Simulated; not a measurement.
## AlN (F-43m): Al_i (6-fold void), q = 0

One charge state (0) of a self-interstitial in AlN (F-43m), run in a cell of 54 host atoms with 1 Al put in.

Main program and level: unnamed code; plane-wave PAW DFT, r2SCAN and PBEsol; relaxation and single points of a defect supercell.

### Step 1. Starting point

The cell holds 55 atoms: 28 Al and 27 N. Its edges and angles: a = 9.269 Å, b = 9.269 Å, c = 9.269 Å, α = 60.0°, β = 60.0°, γ = 60.0°. It derives from AlN (space group F-43m). Nearest the centre at fractional (0.875, 0.208, 0.208): Al55 at 0.00 Å, N2 at 1.81 Å, Al3 at 1.81 Å, Al7 at 1.81 Å, N44 at 1.81 Å, N40 at 1.81 Å, Al45 at 1.81 Å, N38 at 2.84 Å.

As a file:

```xyz
55
Lattice="0.0000 6.5542 6.5542 6.5542 0.0000 6.5542 6.5542 6.5542 0.0000" Properties=species:S:1:pos:R:3 pbc="T T T"
Al    0.0000    0.0000    0.0000
N     1.0924    1.0924    1.0924
Al    2.1847    2.1847    0.0000
N     3.2771    3.2771    1.0924
Al    4.3695    4.3695    0.0000
N     5.4618    5.4618    1.0924
Al    2.1847    0.0000    2.1847
N     3.2771    1.0924    3.2771
Al    4.3695    2.1847    2.1847
N     5.4618    3.2771    3.2771
Al    6.5542    4.3695    2.1847
N     7.6466    5.4618    3.2771
Al    4.3695    0.0000    4.3695
N     5.4618    1.0924    5.4618
Al    6.5542    2.1847    4.3695
N     7.6466    3.2771    5.4618
Al    8.7389    4.3695    4.3695
N     9.8313    5.4618    5.4618
Al    0.0000    2.1847    2.1847
N     1.0924    3.2771    3.2771
Al    2.1847    4.3695    2.1847
N     3.2771    5.4618    3.2771
Al    4.3695    6.5542    2.1847
N     5.4618    7.6466    3.2771
Al    2.1847    2.1847    4.3695
N     3.2771    3.2771    5.4618
Al    4.3695    4.3695    4.3695
N     5.4618    5.4618    5.4618
Al    6.5542    6.5542    4.3695
N     7.6466    7.6466    5.4618
Al    4.3695    2.1847    6.5542
N     5.4618    3.2771    7.6466
Al    6.5542    4.3695    6.5542
N     7.6466    5.4618    7.6466
Al    8.7389    6.5542    6.5542
N     9.8313    7.6466    7.6466
Al    0.0000    4.3695    4.3695
N     1.0924    5.4618    5.4618
Al    2.1847    6.5542    4.3695
N     3.2771    7.6466    5.4618
Al    4.3695    8.7389    4.3695
N     5.4618    9.8313    5.4618
Al    2.1847    4.3695    6.5542
N     3.2771    5.4618    7.6466
Al    4.3695    6.5542    6.5542
N     5.4618    7.6466    7.6466
Al    6.5542    8.7389    6.5542
N     7.6466    9.8313    7.6466
Al    4.3695    4.3695    8.7389
N     5.4618    5.4618    9.8313
Al    6.5542    6.5542    8.7389
N     7.6466    7.6466    9.8313
Al    8.7389    8.7389    8.7389
N     9.8313    9.8313    9.8313
Al    2.7309    7.1004    7.1004
```

Known beforehand: the electronic dielectric constant, 4.64, and the static one, 8.51, computed on the host (DFPT, PBEsol, on the r2SCAN cell), and a cell off the functional's own equilibrium shifts the ionic part.

The cell's shortest repeat is 9.3 Å.

Spin is on, and the cell's moment is fixed at 1 μB.

### Step 2. Relaxation, r2SCAN

Each atom starts 0.05 Å or so off its site in a random direction: a symmetric start keeps its symmetry, and would miss off-centre moves and Jahn–Teller distortions. Forces are taken at one point at (¼, ¼, ¼). The electron count is odd, so at least one spin is unpaired; this run locks the moment at 1 μB.

Input file q0_M1.relax/input.yaml:

```yaml
crystal:
  lattice:
    - [0.0, 2.18472995, 2.18472995]
    - [2.18472995, 0.0, 2.18472995]
    - [2.18472995, 2.18472995, 0.0]
  atoms:
    - { symbol: Al, position: [0.0, 0.0, 0.0] }
    - { symbol: "N", position: [0.25, 0.25, 0.25] }
  supercell: [3, 3, 3]
  defects:
    - { interstitial: { symbol: Al, position: [0.875, 0.208333, 0.208333] } }
basis:
  ecutwfc: 500
  xc_grid: 2
hamiltonian:
  xc: r2scan
  pseudopotentials: { kind: paw, paw: { folder: soft_1 } }
kpoints:
  mp_grid: { grid: [1, 1, 1], shift: [0.25, 0.25, 0.25] }
magnetization:
  spin_polarized: true
  initial_magnetization: 1
  spin_locking: { lock_magnetization: hard }
scf:
  occupations: { method: fixed }
  max_iter: 100
output:
  forces: true
  charged_corrections: { epsilon: 4.64, static_epsilon: 8.51 }
relax:
  f_tol: 0.02
  max_steps: 80
  random_displacement: { amplitude: 0.05, seed: 7005 }
checkpoint:
  write: "../q0_M1.relax.run"
  compress: false
  write_wavefunctions: true
  write_every: 100000
```

Launch:

```bash
dft run input.yaml --threads 4 --pin off --max-ram 7536MiB --backend cpu --events-out ev --progress --plain --runs-dir out
```

Numbers of over 12 decimals in the logs are rounded to 6 here.

The log of the run:

```text
[... repeated set-up lines and file paths are left out, and long positions are rounded to six places ...]
Warning: This run holds its total moment fixed (magnetization.spin_locking.lock_magnetization: hard) and mixes its density by anderson or broyden (scf.mixing.algorithm, typed or taken by auto). [...]
Engine: dft, aarch64-unknown-linux-gnu
Pseudopotentials: kind: paw
Pseudopotential: Al, paw, valence charge 3, recommended cutoff 500 eV (meta_gga), soft_1/Al.paw
Pseudopotential: N, paw, valence charge 5, recommended cutoff 500 eV (meta_gga), soft_1/N.paw
Functional definition: r2SCAN
  parameter k0 = 0.174
  parameter k1 = 0.065
  parameter a1 = 4.9479
  exchange = r2scan_x(k0 = k0, k1 = k1, a1 = a1)
  correlation = r2scan_c
Crystal: 55 atoms, lattice volume = 563.102 Å³
Basis set: ecut = 500 eV, 14331 PW (Γ), exchange–correlation on 144×144×144 points (8 copies of the dense FFT grid, shifted against one another)
Bands: 165, of which v1, the nominal top of the filled ones, is band 110 counted from 1 (109 counted from 0)
Symmetry: 1 space group operations
k-points: 1
Non-local potential: Al, projectors of the file, l = 0: 2, l = 1: 2, l = 2: 1
Non-local potential: N, projectors of the file, l = 0: 2, l = 1: 2, l = 2: 1
PAW form: soft (Blöchl's): semilocal exchange-correlation on the pseudo side does not see the compensation charge
PAW frozen core: Al, regenerated for the run's functional (the file was generated under x = pbe(κ = 0.804, μ = 0.219515), c = pbe(β = 0.066725))
PAW frozen core: N, regenerated for the run's functional (the file was generated under x = pbe(κ = 0.804, μ = 0.219515), c = pbe(β = 0.066725))
PAW one-centre angular grid: Al, 302 points (default); XC on 160 Gauss nodes
PAW one-centre angular grid: N, 302 points (default); XC on 160 Gauss nodes
Initial density: superposition of atomic densities (chi_scale 0.1, normalization cell, long waves kept (reshape's long-wave potential 0.13 eV rms))
Starting moments: Σ|m| = 1 μB on 55 of 55 sites
Initial wavefunctions: pseudopotential atomic-orbital guess
Functional: x = r2scan, c = r2scan; τ floored in thin density (d = 2e-4 eV/Å³)
SCF iter   1: F=—  HF=-25613.524351 eV  |F-HF|=—  |Δ(HF+E_count)|=         —  Δρ=6.78e-2 (↑6.74e-2 ↓6.78e-2)  dr2=1.30e2  dr2_τ=3.73e0  dr2_m=3.20e-2  M=1.000 μB ∫|m|=1.002 μB  β_m=1.20  ethr=3.10e-3  ⟨swp⟩=5.0  Hψ=1150  notcnv=0  defer=106
preconditioner: auto → Resta (q_TF=auto, 2.331 Å⁻¹)  ε∞=3.3  [insulator: Δε(μ)=0.405 eV  Ē_g=15.260 eV  n_scr=112 (ndim 8)  ℏωp=23.2 eV  f_vac=0.000  ε∞_Penn≈3.3]
spin=Collinear: Resta preconditioning applied to the charge; magnetization (m = ρ↑ − ρ↓) channel mixes plain (no charge-response kernel on spin).
SCF iter   2: F=—  HF=-25588.236586 eV  |F-HF|=—  |Δ(HF+E_count)|=    2.53e1  Δρ=3.54e-2 (↑3.54e-2 ↓3.53e-2)  dr2=3.66e1  dr2_τ=2.81e-1  dr2_m=1.53e-3  M=1.000 μB ∫|m|=1.096 μB  β_m=1.20  ethr=3.10e-3  ⟨swp⟩=3.0  Hψ=581  notcnv=0  defer=106  κ⁻¹=1.0e0(r=1)
SCF iter   3: F=—  HF=-25583.550077 eV  |F-HF|=—  |Δ(HF+E_count)|=    4.69e0  Δρ=1.81e-2 (↑1.81e-2 ↓1.76e-2)  dr2=4.49e0  dr2_τ=4.88e-2  dr2_m=2.15e-2  M=1.000 μB ∫|m|=1.139 μB  β_m=1.20  ethr=3.10e-3  ⟨swp⟩=3.0  Hψ=525  notcnv=0  defer=104  κ⁻¹=6.7e-2(r=2)
SCF iter   4: F=—  HF=-25584.088514 eV  |F-HF|=—  |Δ(HF+E_count)|=   5.38e-1  Δρ=1.22e-2 (↑1.22e-2 ↓1.20e-2)  dr2=1.70e0  dr2_τ=2.38e-2  dr2_m=1.58e-3  M=1.000 μB ∫|m|=1.185 μB  β_m=1.20  ethr=2.05e-3  ⟨swp⟩=2.5  Hψ=378  notcnv=0  defer=106  κ⁻¹=6.7e-3(r=3)
SCF iter   5: F=—  HF=-25584.194314 eV  |F-HF|=—  |Δ(HF+E_count)|=   1.06e-1  Δρ=2.38e-3 (↑2.18e-3 ↓2.38e-3)  dr2=1.03e-1  dr2_τ=1.21e-3  dr2_m=5.91e-3  M=1.000 μB ∫|m|=1.290 μB  β_m=1.20  ethr=7.74e-4  ⟨swp⟩=2.5  Hψ=460  notcnv=0  defer=107  κ⁻¹=6.4e-4(r=4)
SCF iter   6: F=—  HF=-25584.244177 eV  |F-HF|=—  |Δ(HF+E_count)|=   4.99e-2  Δρ=1.62e-3 (↑1.62e-3 ↓1.06e-3)  dr2=6.63e-2  dr2_τ=2.80e-4  dr2_m=1.07e-3  M=1.000 μB ∫|m|=1.200 μB  β_m=1.20  ethr=4.69e-5  ⟨swp⟩=3.5  Hψ=518  notcnv=0  defer=107  κ⁻¹=2.4e-4(r=5)
SCF iter   7: F=—  HF=-25584.250811 eV  |F-HF|=—  |Δ(HF+E_count)|=   6.63e-3  Δρ=1.54e-3 (↑1.54e-3 ↓9.64e-4)  dr2=7.02e-2  dr2_τ=1.53e-4  dr2_m=7.44e-4  M=1.000 μB ∫|m|=1.192 μB  β_m=1.20  ethr=3.03e-5  ⟨swp⟩=3.0  Hψ=401  notcnv=0  defer=107  κ⁻¹=2.2e-5(r=6)
SCF iter   8: F=—  HF=-25584.250560 eV  |F-HF|=—  |Δ(HF+E_count)|=   2.51e-4  Δρ=1.55e-3 (↑1.55e-3 ↓9.66e-4)  dr2=7.05e-2  dr2_τ=1.55e-4  dr2_m=7.62e-4  M=1.000 μB ∫|m|=1.193 μB  β_m=1.20  ethr=3.03e-5  ⟨swp⟩=1.0  Hψ=230  notcnv=0  defer=107  κ⁻¹=2.9e-8(r=7)
SCF iter   9: F=—  HF=-25584.242863 eV  |F-HF|=—  |Δ(HF+E_count)|=   7.70e-3  Δρ=8.36e-4 (↑8.36e-4 ↓7.93e-4)  dr2=1.03e-2  dr2_τ=1.37e-4  dr2_m=2.13e-3  M=1.000 μB ∫|m|=1.176 μB  β_m=1.20  ethr=3.03e-5  ⟨swp⟩=4.5  Hψ=544  notcnv=0  defer=107  κ⁻¹=1.4e-8(r=8)
SCF iter  10: F=—  HF=-25584.255746 eV  |F-HF|=—  |Δ(HF+E_count)|=   1.29e-2  Δρ=3.21e-4 (↑3.11e-4 ↓3.21e-4)  dr2=2.30e-3  dr2_τ=1.78e-5  dr2_m=5.53e-5  M=1.000 μB ∫|m|=1.168 μB  β_m=1.20  ethr=4.71e-6  ⟨swp⟩=4.0  Hψ=543  notcnv=0  defer=107  κ⁻¹=3.2e-8(r=8)
SCF iter  11: F=—  HF=-25584.255923 eV  |F-HF|=—  |Δ(HF+E_count)|=   1.77e-4  Δρ=1.75e-4 (↑1.68e-4 ↓1.75e-4)  dr2=5.86e-4  dr2_τ=4.78e-6  dr2_m=5.16e-6  M=1.000 μB ∫|m|=1.172 μB  β_m=1.20  ethr=1.05e-6  ⟨swp⟩=2.0  Hψ=561  notcnv=0  defer=107  κ⁻¹=3.7e-7(r=8)
SCF iter  12: F=—  HF=-25584.256082 eV  |F-HF|=—  |Δ(HF+E_count)|=   1.59e-4  Δρ=8.16e-5 (↑7.61e-5 ↓8.16e-5)  dr2=1.24e-4  dr2_τ=1.05e-6  dr2_m=2.56e-6  M=1.000 μB ∫|m|=1.173 μB  β_m=1.20  ethr=2.68e-7  ⟨swp⟩=2.0  Hψ=453  notcnv=0  defer=107  κ⁻¹=5.6e-7(r=8)
SCF iter  13: F=—  HF=-25584.256132 eV  |F-HF|=—  |Δ(HF+E_count)|=   5.04e-5  Δρ=3.74e-5 (↑3.42e-5 ↓3.74e-5)  dr2=2.42e-5  dr2_τ=1.78e-7  dr2_m=6.15e-7  M=1.000 μB ∫|m|=1.171 μB  β_m=1.20  ethr=5.68e-8  ⟨swp⟩=2.5  Hψ=450  notcnv=0  defer=107  κ⁻¹=6.8e-6(r=8)
SCF iter  14: F=—  HF=-25584.256145 eV  |F-HF|=—  |Δ(HF+E_count)|=   1.24e-5  Δρ=1.97e-5 (↑1.97e-5 ↓1.60e-5)  dr2=6.56e-6  dr2_τ=4.71e-8  dr2_m=2.62e-7  M=1.000 μB ∫|m|=1.171 μB  β_m=1.20  ethr=4.57e-9  ⟨swp⟩=4.5  Hψ=937  notcnv=0  κ⁻¹=7.2e-6(r=8)
SCF iter  15: F=—  HF=-25584.256149 eV  |F-HF|=—  |Δ(HF+E_count)|=   4.09e-6  Δρ=1.56e-5 (↑1.56e-5 ↓1.18e-5)  dr2=5.10e-6  dr2_τ=2.27e-8  dr2_m=1.06e-7  M=1.000 μB ∫|m|=1.171 μB  β_m=1.20  ethr=3.00e-9  ⟨swp⟩=3.5  Hψ=777  notcnv=0  κ⁻¹=3.1e-6(r=8)
SCF iter  16: F=—  HF=-25584.256151 eV  |F-HF|=—  |Δ(HF+E_count)|=   2.24e-6  Δρ=9.30e-6 (↑9.30e-6 ↓7.47e-6)  dr2=2.00e-6  dr2_τ=8.07e-9  dr2_m=4.32e-8  M=1.000 μB ∫|m|=1.170 μB  β_m=1.20  ethr=2.33e-9  ⟨swp⟩=3.5  Hψ=777  notcnv=0  κ⁻¹=1.6e-6(r=8)
[...]
relax step   7: F+E_penalty+E_count = -25595.85234118 eV  Δ(F+E_penalty+E_count) = -1.168e-1 eV  max|allowed force component| = 5.264e-1 eV/Å  Δτ_max = 0.1860 Å  (7 SCF iters, dr2 threshold 1.00e-4 eV, accepted)
relax step   8: F+E_penalty+E_count = -25595.75030990 eV  Δ(F+E_penalty+E_count) = +1.020e-1 eV  max|allowed force component| = 6.763e-1 eV/Å  Δτ_max = 0.2000 Å  (7 SCF iters, dr2 threshold 1.00e-4 eV, rejected (line search))
relax step   9: F+E_penalty+E_count = -25595.92660668 eV  Δ(F+E_penalty+E_count) = -7.427e-2 eV  max|allowed force component| = 1.645e-1 eV/Å  Δτ_max = 0.0975 Å  (10 SCF iters, accepted)
relax step  10: F+E_penalty+E_count = -25595.49708455 eV  Δ(F+E_penalty+E_count) = +4.295e-1 eV  max|allowed force component| = 1.180e0 eV/Å  Δτ_max = 0.0956 Å  (8 SCF iters, dr2 threshold 2.64e-6 eV, rejected (line search))
relax step  11: F+E_penalty+E_count = -25595.93041762 eV  Δ(F+E_penalty+E_count) = -3.811e-3 eV  max|allowed force component| = 1.366e-1 eV/Å  Δτ_max = 0.0162 Å  (12 SCF iters, accepted)
relax step  12: F+E_penalty+E_count = -25595.86743840 eV  Δ(F+E_penalty+E_count) = +6.298e-2 eV  max|allowed force component| = 4.734e-1 eV/Å  Δτ_max = 0.0390 Å  (9 SCF iters, dr2 threshold 1.82e-6 eV, rejected (line search))
relax step  13: F+E_penalty+E_count = -25595.93690123 eV  Δ(F+E_penalty+E_count) = -6.484e-3 eV  max|allowed force component| = 2.136e-2 eV/Å  Δτ_max = 0.0089 Å  (10 SCF iters, accepted)
SCF iter   1: F=—  HF=-25595.937412 eV  |F-HF|=—  |Δ(HF+E_count)|=         —  Δρ=6.23e-5 (↑6.21e-5 ↓6.23e-5)  dr2=9.96e-5  dr2_τ=5.42e-5  dr2_m=6.09e-8  M=1.000 μB ∫|m|=1.112 μB  β_m=1.20  ethr=7.04e-7  ⟨swp⟩=4.0  Hψ=651  notcnv=0  defer=107
SCF iter   2: F=—  HF=-25595.937165 eV  |F-HF|=—  |Δ(HF+E_count)|=   2.46e-4  Δρ=4.30e-5 (↑4.29e-5 ↓4.30e-5)  dr2=4.63e-5  dr2_τ=1.71e-7  dr2_m=1.78e-9  M=1.000 μB ∫|m|=1.112 μB  β_m=1.20  ethr=4.55e-8  ⟨swp⟩=1.0  Hψ=346  notcnv=0  defer=93  κ⁻¹=1.0e0(r=1)
SCF iter   3: F=—  HF=-25595.937157 eV  |F-HF|=—  |Δ(HF+E_count)|=   8.11e-6  Δρ=2.09e-5 (↑2.08e-5 ↓2.09e-5)  dr2=1.04e-5  dr2_τ=4.55e-8  dr2_m=1.11e-9  M=1.000 μB ∫|m|=1.112 μB  β_m=1.20  ethr=2.12e-8  ⟨swp⟩=3.0  Hψ=404  notcnv=0  defer=93  κ⁻¹=1.8e-1(r=2)
SCF iter   4: F=—  HF=-25595.937156 eV  |F-HF|=—  |Δ(HF+E_count)|=   1.19e-6  Δρ=8.62e-6 (↑8.62e-6 ↓8.62e-6)  dr2=1.70e-6  dr2_τ=1.29e-8  dr2_m=1.56e-10  M=1.000 μB ∫|m|=1.112 μB  β_m=1.20  ethr=4.75e-9  ⟨swp⟩=2.0  Hψ=366  notcnv=0  defer=93  κ⁻¹=8.7e-3(r=3)
SCF iter   5: F=—  HF=-25595.937156 eV  |F-HF|=—  |Δ(HF+E_count)|=   2.02e-8  Δρ=3.23e-6 (↑3.21e-6 ↓3.23e-6)  dr2=2.37e-7  dr2_τ=1.30e-9  dr2_m=1.51e-10  M=1.000 μB ∫|m|=1.112 μB  β_m=1.20  ethr=7.75e-10  ⟨swp⟩=3.0  Hψ=456  notcnv=0  defer=93  κ⁻¹=3.3e-4(r=4)
SCF iter   6: F=-25595.937156 eV  HF=-25595.937156 eV  |F-HF|=5.28e-9  |Δ(HF+E_count)|=   1.56e-8  Δρ=9.74e-7 (↑9.45e-7 ↓9.74e-7)  dr2=1.78e-8  dr2_τ=1.86e-10  dr2_m=2.62e-10  M=1.000 μB ∫|m|=1.112 μB  ethr=4.57e-11  ⟨swp⟩=3.5  Hψ=749  notcnv=0
SCF 14 converged in 6 iterations: F = -25595.937156 eV  dr2 = 1.78e-8
relax step  14: F+E_penalty+E_count = -25595.93715604 eV  Δ(F+E_penalty+E_count) = -2.548e-4 eV  max|allowed force component| = 1.225e-2 eV/Å  Δτ_max = 0.0022 Å  (6 SCF iters, accepted)
NSCF: frozen V_eff on 1 k-points
the band table was solved once a step of the walk had ended and its energy, with any forces and stress, was formed, with the checks that follow a solve (1878 applications of the Hamiltonian). They found nothing against the state; [...]
iter 1 solved again at ethr=8.14e-12 eV; its pass at ethr=3.10e-3 eV (dr2=1.78e-8 eV) is discarded
SCF iter   1: F=—  HF=-25595.937156 eV  |F-HF|=—  |Δ(HF+E_count)|=         —  Δρ=9.75e-7 (↑9.45e-7 ↓9.75e-7)  dr2=1.78e-8  dr2_τ=1.86e-10  dr2_m=2.62e-10  M=1.000 μB ∫|m|=1.112 μB  β_m=1.20  ethr=8.14e-12  ⟨swp⟩=1.0  Hψ=918  notcnv=0
SCF iter   2: F=-25595.937156 eV  HF=-25595.937156 eV  |F-HF|=3.41e-9  |Δ(HF+E_count)|=   4.11e-9  Δρ=6.85e-7 (↑6.85e-7 ↓6.84e-7)  dr2=9.58e-9  dr2_τ=6.86e-11  dr2_m=9.57e-12  M=1.000 μB ∫|m|=1.112 μB  ethr=8.13e-12  ⟨swp⟩=2.5  Hψ=558  notcnv=0
SCF 15 converged in 2 iterations: F = -25595.937156 eV  dr2 = 9.58e-9
NSCF: frozen V_eff on 1 k-points
the band table was solved once a step of the walk had ended and its energy, with any forces and stress, was formed, with the checks that follow a solve (1273 applications of the Hamiltonian). They found nothing against the state; [...]
SCF converged after 2 iterations
Stability not checked: this state was not tested for a lower state beside it, because the mixer in use, unlike msr1, does not test its closes by its own steps (another_mixer; see scf.mixing.algorithm and scf.lower_state_search)
Magnetization: 1.0000 μB (110.0000 up, 109.0000 down)
Absolute magnetization: 1.1159 μB (∫|ρ↑−ρ↓|, with the PAW one-centre terms)
Spin contamination: 0.0045 ħ² per cell (⟨S²⟩ above its minimum at these occupations)
Per-site moments (μB) at R_I (Å): [(0.000369961, 0.753450), (0.000664246, 0.779631), (0.000243648, 0.751774), [... 52 left out ...]
Free energy (F): -25595.937156 eV
Harris-Foulkes:  -25595.937156 eV  (|F-HF|=3.41e-9)
Internal energy: -25595.937156 eV  (E = F + TS)
E sigma→0 (E₀):  -25595.937156 eV
Fermi energy:    10.918286 (↑ 10.903016, ↓ 10.918286) eV
--- Per-component energies (eV) ---
  E_band       = 373.468094
  E_kinetic    = 4321.286034
  E_local      = -5662.663956  (includes V_loc(G=0)·N_el)
  E_nonlocal   = 1190.847592
  E_hartree    = 2125.571487
  E_xc         = -2644.260131
  E_vxc        = -3227.130575  (∫ρ·V_xc dr)
  E_paw        = -16813.301569  (= ΣΔE_a)
  E_vpaw       = -671.744427  (= ΣTr[D̂ρ^β])
  E_aug_tail   = -0.000117  (compensation charges beyond the density's cutoff)
  E_vtau       = 171.730578  (kinetic-family band-sum trace: ∫τ·v_τ [+ j·A + Jᵃ·Aᵃ] dr)
  E_ewald      = -8110.935220
  E_core_change = -2.481276  (= ΣΔE_core)
  E_smearing   = -0.000000  (= −TS)
  E_closure    = -0.000000  (closes the sum)
  Σ components = -25595.937156   (vs F -25595.937156, Δ=0.00e0)
--- Forces (eV/Å), atoms counted from 1 ---
  atom   1  Al    -0.00193215     0.00401050     0.00417584
  atom   2  N     -0.00400488    -0.00147776     0.00244534
  atom   3  Al     0.00693246    -0.00454039     0.00292297
  [... 3 atoms left out ...]
  atom   7  Al     0.00170227     0.00475954    -0.00786564
  [... 30 atoms left out ...]
  atom  38  N      0.00037688    -0.00214652    -0.00031952
  atom  39  Al     0.00445447     0.00537113    -0.00000559
  atom  40  N     -0.00679322     0.00128083    -0.00060397
  [... 3 atoms left out ...]
  atom  44  N      0.00401739    -0.00095311    -0.00246934
  atom  45  Al    -0.00166607    -0.00179469     0.00588341
  [... 9 atoms left out ...]
  atom  55  Al    -0.00609847    -0.00589799    -0.01220629
  max |Σ_I F_I| component: 2.78e-3 eV/Å
--- Band table (eV) ---
  k-point 0 ↑: bands = ["-9.0625", "-8.3054", "-7.9008", "-7.8458", [... 157 left out ...] "18.6428", "18.7080", "18.7880", "18.8555"]
  k-point 0 ↓: bands = ["-9.0395", "-8.2844", "-7.8675", "-7.8326", [... 157 left out ...] "18.7137", "18.7855", "18.8602", "18.8809"]
--- Relaxed structure (14 steps of the walk, 11 accepted, 0 SCFs on fresh bases) ---
  F+E_penalty+E_count = -25595.93715604 eV   max|allowed force component| = 1.225e-2 eV/Å
  atoms:
    - { symbol: Al, position: [0.012851, -0.012138, -0.009206] }
    - { symbol: N, position: [0.078189, 0.079769, 0.082578] }
    - { symbol: Al, position: [0.013724, -0.013870, 0.352780] }
    [... 3 atoms left out ...]
    - { symbol: Al, position: [0.010374, 0.346552, -0.002932] }
    [... 30 atoms left out ...]
    - { symbol: N, position: [0.753384, 0.091090, 0.094018] }
    - { symbol: Al, position: [0.654675, -0.022383, 0.353402] }
    - { symbol: N, position: [0.755002, 0.050397, 0.424409] }
    [... 3 atoms left out ...]
    - { symbol: N, position: [0.746808, 0.419711, 0.063956] }
    - { symbol: Al, position: [0.657986, 0.392987, 0.321784] }
    [... 9 atoms left out ...]
    - { symbol: Al, position: [0.828675, 0.177830, 0.188856] }
```

The job ended after 4.4 min (4 threads of Arm Neoverse V1, shared host; peak memory 1.8 GiB).

The steps of the relaxation:

```csv
step,energy less that of the first step (eV),largest force component (eV/Å)
1,0.0000,16.8651
2,-7.3199,7.2880
3,-10.2739,1.3611
4,-10.7699,1.0567
5,-11.0962,0.7233
6,-11.4794,0.6444
7,-11.5962,0.5264
8,-11.4942,0.6763
9,-11.6705,0.1645
10,-11.2409,1.1798
11,-11.6743,0.1366
12,-11.6113,0.4734
13,-11.6807,0.0214
14,-11.6810,0.0123
```

Relaxation steps 8, 10, 12 were tried and not accepted.

The atoms that moved most (Å, from the sites as typed, ahead of the random displacement, the mean shift of all atoms taken out):

```csv
atom,dx,dy,dz,length
Al55,-0.328,-0.433,-0.498,0.737
Al45,0.315,-0.134,0.340,0.483
N40,-0.165,0.082,-0.177,0.256
Al39,-0.015,0.051,-0.220,0.226
Al3,0.037,0.216,0.005,0.219
N46,0.165,0.086,0.061,0.196
Al43,-0.002,-0.194,0.019,0.194
N44,-0.107,-0.150,0.005,0.184
```

The largest force component ends at 0.0123 eV/Å, within the tolerance of 0.02 eV/Å. The energy fell by 11.68 eV, counted from the randomly displaced start.

Neighbours of Al55 at the end:

```csv
atom,distance (Å)
N40,1.834
N44,1.877
N2,1.913
N38,1.946
Al3,2.295
Al7,2.303
Al45,2.313
Al39,2.465
Al43,2.501
```

(Part 1 of 2 ends here.)

[Logs are printed without paths, hosts, clocks, repeated set-up lines and the standing remarks that a program may print on its own settings, such as how far it seeks lower states.]

[Hosts, paths, dates, database ids (printed as entryN), source tags and the programs' standing remarks are cut or masked in the printed files.]

[A defect's name tells the site on which it was built; relaxed atoms can leave that site.]

[For some hosts the program warned that the k-mesh of the response run may be too coarse for force constants and the static dielectric constant; such warnings are not shown here.]
